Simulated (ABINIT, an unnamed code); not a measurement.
# How the form of the self-energy moves the gap of LiHF2 (R-3m), part 2 of 2

How much does the gap of LiHF2 (R-3m) depend on the approximation to the self-energy?

ABINIT 10.8.3.22 (patched build); LDA and many-body steps on it, plane waves. Known limits of the many-body steps: not at the basis limit.

So far. Step 6 (G0W0, von der Linden-Horsch plasmon pole): Against G0W0 in ABINIT (4×4×4 mesh, 30 bands, screening to 114.3 eV, Godby-Needs plasmon pole), the gap moves by +0.236 eV. Step 7 (One-shot COHSEX): Against G0W0 in ABINIT (4×4×4 mesh, 30 bands, screening to 114.3 eV, Godby-Needs plasmon pole), the gap moves by +1.526 eV.

## 8. One-shot Hartree-Fock

This step: one-shot Hartree-Fock on LDA, plane waves, norm-conserving pseudopotentials.

File run.abi:

```
acell 3*1.0 Angstrom
rprim 
  1.466983587415 0.846963369091 4.366688724100
  -1.466983587415 0.846963369091 4.366688724100
  0.000000000000 -1.693926738182 4.366688724100
ntypat 3
znucl 3 1 9
natom 4
typat 1 2 3 3
xred 
  0.000000000000 0.000000000000 0.000000000000
  0.500000000000 0.500000000000 0.500000000000
  0.413301880000 0.413301880000 0.413301880000
  0.586698120000 0.586698120000 0.586698120000
pp_dirpath "pseudos"
pseudos "Li.upf, H.upf, F.upf"
ecut 36
ngkpt 4 4 4
nshiftk 1
shiftk 0 0 0
kptopt 1
chksymbreak 0
istwfk *1
occopt 1
irdwfk 1
optdriver 4
nband 13
gwcalctyp 5
ecutsigx 36
symsigma 1
nkptgw 2
kptgw 
  0.5000000000 0.5000000000 0.5000000000
  0.0000000000 0.0000000000 0.0000000000
bdgw 
  8 11
  8 11
ixc_sigma 40
fftgw 31
indata_prefix "in"
outdata_prefix "out"
tmpdata_prefix "tmp"
```

Launch:

```console
$ abinit run.abi > log
```

Numbers of over 12 decimals in the logs are rounded to 6 here.

Log:

```text
.Version 10.8.3.22 of ABINIT. v10.8.2 released Aug 2026.

 Symmetries : space group R-3 m (#166); Bravais hR (rhombohedral)
[... echo of the input left out ...]
== DATASET  1 ==================================================================
-   mpi_nproc: 1, omp_nthreads: -1 (-1 if OMP is not activated)

--- !DatasetInfo
iteration_state: {dtset: 1, }
dimensions: {natom: 4, nkpt: 13, mband: 13, nsppol: 1, nspinor: 1, nspden: 1, mpw: 2290, }
cutoff_energies: {ecut:  36.0, pawecutdg:  -1.0, }
[...]
Band     E0 <VxcDFT>   SigX SigC(E0)      Z dSigC/dE  Sig(E)    E-E0       E
[...]
10   5.338 -11.080  -6.071   0.000   1.000   0.000  -6.071   5.009  10.348
       11  10.038  -9.600  -3.792   0.000   1.000   0.000  -3.792   5.808  15.846

== END DATASET(S) ==============================================================
================================================================================

 -outvars: echo values of variables after computation  --------
           etotal      0.0000000000E+00
            nband          13
             nkpt          13
          spgroup         166
 [... the other variables as echoed above ...]

 Calculation completed.
```

This step gave:

```
quasiparticle gap on the points computed              : 21.25 eV
starting gap on the mesh                              : 8.102 eV
k of the valence top                                  : 0.5, 0.5, 0.5
k of the conduction bottom                            : 0, 0, 0
least direct quasiparticle gap on the computed points : 21.50 eV
```

Against G0W0 in ABINIT (4×4×4 mesh, 30 bands, screening to 114.3 eV, Godby-Needs plasmon pole), the gap moves by +8.261 eV.

## 9. Screening, 4×4×4 mesh, 30 bands, screening to 114.3 eV

This step: RPA screening on LDA, plane waves, norm-conserving pseudopotentials.

run.abi, as its differences from that of step 8:

```diff
@@ -25,16 +25,14 @@
 irdwfk 1
-optdriver 4
-nband 13
-gwcalctyp 5
-ecutsigx 36
-symsigma 1
-nkptgw 2
-kptgw 
-  0.5000000000 0.5000000000 0.5000000000
-  0.0000000000 0.0000000000 0.0000000000
-bdgw 
-  8 11
-  8 11
-ixc_sigma 40
-fftgw 31
+optdriver 3
+nband 30
+ecuteps 4.2
+inclvkb 2
+awtr 1
+symchi 1
+gwcalctyp 2
+nfreqre 16
+freqremax 40 eV
+nfreqim 8
+spmeth 1
+nomegasf 120
 indata_prefix "in"
```

Launch:

```console
$ abinit run.abi > log
```

Log:

```text
.Version 10.8.3.22 of ABINIT. v10.8.2 released Aug 2026.

 Symmetries : space group R-3 m (#166); Bravais hR (rhombohedral)
[... echo of the input left out ...]
== DATASET  1 ==================================================================
-   mpi_nproc: 1, omp_nthreads: -1 (-1 if OMP is not activated)

--- !DatasetInfo
iteration_state: {dtset: 1, }
dimensions: {natom: 4, nkpt: 13, mband: 30, nsppol: 1, nspinor: 1, nspden: 1, mpw: 2290, }
cutoff_energies: {ecut:  36.0, pawecutdg:  -1.0, }
electrons: {nelect:   1.80000000E+01, charge:   0.00000000E+00, occopt:   1.00000000E+00, tsmear:   1.00000000E-02, }

 SCREENING: Calculation of the susceptibility and dielectric matrices

 Based on a program developped by R.W. Godby, V. Olevano, G. Onida, and L. Reining.
 Incorporated in ABINIT by V. Olevano, G.-M. Rignanese, and M. Torrent.
.Using double precision arithmetic ; gwpc =  8

[... cell and pseudopotentials left out ...]
--------------------------------------------------------------------------------

 ==== K-mesh for the wavefunctions ====
 Number of points in the irreducible wedge :    13
[... list of points left out ...]
 Together with 12 symmetry operations and time-reversal symmetry
 yields    64 points in the full Brillouin Zone.

 ==== Q-mesh for the screening function ====
 Number of points in the irreducible wedge :    13
[... list of points left out ...]
 Together with 12 symmetry operations and time-reversal symmetry
 yields    64 points in the full Brillouin Zone.

 setmesh: FFT mesh size selected  =    32x   32x   32
          total number of points  =        32768

 vcoul_init : cutoff-mode = AUXILIARY_FUNCTION
 q-points for optical limit:   1
     1)      0.000010    0.000020    0.000030

- screening: taking advantage of time-reversal symmetry
- Maximum band index for partially occupied states nbvw = 9
- Remaining bands to be divided among processors   nbcw = 21
- Number of bands treated by each node ~21

 Number of electrons calculated from density =   18.0000; Expected =   18.0000
 average of density, n =  0.081937
 r_s =    1.4283
 omega_plasma =   27.6119 [eV]

 calculating chi0 at frequencies [eV] :
  1    0.000000E+00    0.000000E+00
  2    2.666667E+00    0.000000E+00
  3    5.333333E+00    0.000000E+00
[...]
23    0.000000E+00    7.032280E+01
 24    0.000000E+00    9.901526E+01

--------------------------------------------------------------------------------
  q-point number  1        q = ( 0.000000, 0.000000, 0.000000) [r.l.u.]
--------------------------------------------------------------------------------
[... chi0 elements left out ...]
  [... further frequencies ...]

 No. of calculated frequencies >  15, stop printing
 For q-point:  0.000010 0.000020 0.000030
  dielectric constant =   1.8945
  dielectric constant without local fields =   1.9724

  Average fulfillment of the sum rule on Im[epsilon] for q-point    1 :     30.91  [%]
[... wings left out ...]
  q-point number  2        q = ( 0.250000, 0.000000, 0.000000) [r.l.u.]
--------------------------------------------------------------------------------
[... chi0 elements left out ...]
  [... further frequencies ...]

 No. of calculated frequencies >  15, stop printing
  Average fulfillment of the sum rule on Im[epsilon] for q-point    2 :     43.19  [%]

 [... 11 further q-points ...]
```

Numbers from this step:

* ε∞ with local fields, on this mesh, along the program's q direction: 1.895
* the same without local fields: 1.972
* plasma frequency: 27.61 eV
* plane waves in the screening matrix: 97

## 10. G0W0, contour deformation

This step: G0W0 on LDA, plane waves, norm-conserving pseudopotentials.

run.abi, as its differences from that of step 9:

```diff
@@ -25,14 +25,16 @@
 irdwfk 1
-optdriver 3
+optdriver 4
 nband 30
+gwcalctyp 2
+ecutsigx 36
+symsigma 1
+nkptgw 2
+kptgw 
+  0.5000000000 0.5000000000 0.5000000000
+  0.0000000000 0.0000000000 0.0000000000
+bdgw 
+  8 11
+  8 11
 ecuteps 4.2
-inclvkb 2
-awtr 1
-symchi 1
-gwcalctyp 2
-nfreqre 16
-freqremax 40 eV
-nfreqim 8
-spmeth 1
-nomegasf 120
+irdscr 1
 indata_prefix "in"
```

Launch:

```console
$ abinit run.abi > log
```

Log:

```text
.Version 10.8.3.22 of ABINIT. v10.8.2 released Aug 2026.

 Symmetries : space group R-3 m (#166); Bravais hR (rhombohedral)
[... echo of the input left out ...]
== DATASET  1 ==================================================================
-   mpi_nproc: 1, omp_nthreads: -1 (-1 if OMP is not activated)

--- !DatasetInfo
iteration_state: {dtset: 1, }
dimensions: {natom: 4, nkpt: 13, mband: 30, nsppol: 1, nspinor: 1, nspden: 1, mpw: 2290, }
cutoff_energies: {ecut:  36.0, pawecutdg:  -1.0, }
[...]
Band     E0 <VxcDFT>   SigX SigC(E0)      Z dSigC/dE  Sig(E)    E-E0       E
[...]
11  10.038  -9.600  -3.792  -2.757   0.895  -0.117  -6.867   2.733  12.771
       11   0.000   0.000   0.000  -0.001   0.000   0.000  -0.001  -0.001  -0.001

== END DATASET(S) ==============================================================
================================================================================

 -outvars: echo values of variables after computation  --------
           etotal      0.0000000000E+00
            nband          30
             nkpt          13
          spgroup         166
 [... the other variables as echoed above ...]

 Calculation completed.
```

This step gave:

```yaml
g0w0_gap_on_the_points_computed: 12.96 eV
starting_gap_on_the_mesh: 8.102 eV
k_of_the_valence_top: 0.5, 0.5, 0.5
k_of_the_conduction_bottom: 0, 0, 0
least_direct_g0w0_gap_on_the_computed_points: 13.21 eV
```

Against G0W0 in ABINIT (4×4×4 mesh, 30 bands, screening to 114.3 eV, Godby-Needs plasmon pole), the gap moves by −0.023 eV.

## 11. Side by side

| run | mesh | bands | screening cutoff (eV) | DFT gap (eV) | gap on the mesh (eV) | direct (eV) | ε∞ used |
| --- | --- | --- | --- | --- | --- | --- | --- |
| G0W0, Godby-Needs plasmon pole | 4×4×4 | 30 | 114.3 | 8.102 | 12.985 | 13.232 | 1.89 |
| G0W0, Engel-Farid plasmon pole | 4×4×4 | 30 | 114.3 | 8.102 | 12.994 | 13.247 | 1.89 |
| G0W0, von der Linden-Horsch plasmon pole | 4×4×4 | 30 | 114.3 | 8.102 | 13.221 | 13.486 | 1.89 |
| one-shot COHSEX | 4×4×4 | 30 | 114.3 | 8.102 | 14.511 | 14.770 | 1.89 |
| one-shot Hartree-Fock | 4×4×4 | - | - | 8.102 | 21.246 | 21.503 | - |
| G0W0, contour deformation | 4×4×4 | 30 | 114.3 | 8.102 | 12.962 | 13.207 | 1.89 |

## 12. What came out

```
G0W0, Godby-Needs plasmon pole           : 12.985 eV
G0W0, Engel-Farid plasmon pole           : 12.994 eV
G0W0, von der Linden-Horsch plasmon pole : 13.221 eV
one-shot COHSEX                          : 14.511 eV
one-shot Hartree-Fock                    : 21.246 eV
G0W0, contour deformation                : 12.962 eV
known limits                             : not at the basis limit
```

In words: G0W0, Engel-Farid plasmon pole: +0.009 eV against G0W0, Godby-Needs plasmon pole. G0W0, von der Linden-Horsch plasmon pole: +0.236 eV against G0W0, Godby-Needs plasmon pole. One-shot COHSEX: +1.526 eV against G0W0, Godby-Needs plasmon pole. One-shot Hartree-Fock: +8.261 eV against G0W0, Godby-Needs plasmon pole. G0W0, contour deformation: −0.023 eV against G0W0, Godby-Needs plasmon pole. Bare exchange alone opens the gap to 21.25 eV; against G0W0, correlation takes back 8.26 eV. Static COHSEX lies above G0W0: it lacks the factor Z and overstates the Coulomb hole of the filled states. Bands and cutoff are finite, so the gap is not at the basis limit. The miss can reach some tenths of an eV and take either sign; the mesh is an error of its own. In the G0W0 runs levels were corrected at 2 k points alone, so a gap called «on the mesh» is the least over those, and an edge elsewhere would be missed.

[Paths, hosts, dates, memory and timing lines, banners, echoed tables and standing remarks are left out of the program output.]

[Logs are printed without paths, hosts, clocks, repeated set-up lines and the standing remarks that a program may print on its own settings, such as how far it seeks lower states.]

[Runs of the session that timed out or met a known fault of the program may be left out.]

[Hosts, paths, dates, database ids (printed as entryN), source tags and the programs' standing remarks are cut or masked in the printed files.]

[G0W0 gaps are taken among the corrected bands and points alone; a level outside them can change the order at an edge.]

[Where the unnamed code stands beside ABINIT at settings called matched, ABINIT's density can come from a denser mesh and the files from another edition; pairs whose starting gaps differed by over 0.03 eV were left out, so agreement reads better than it is.]
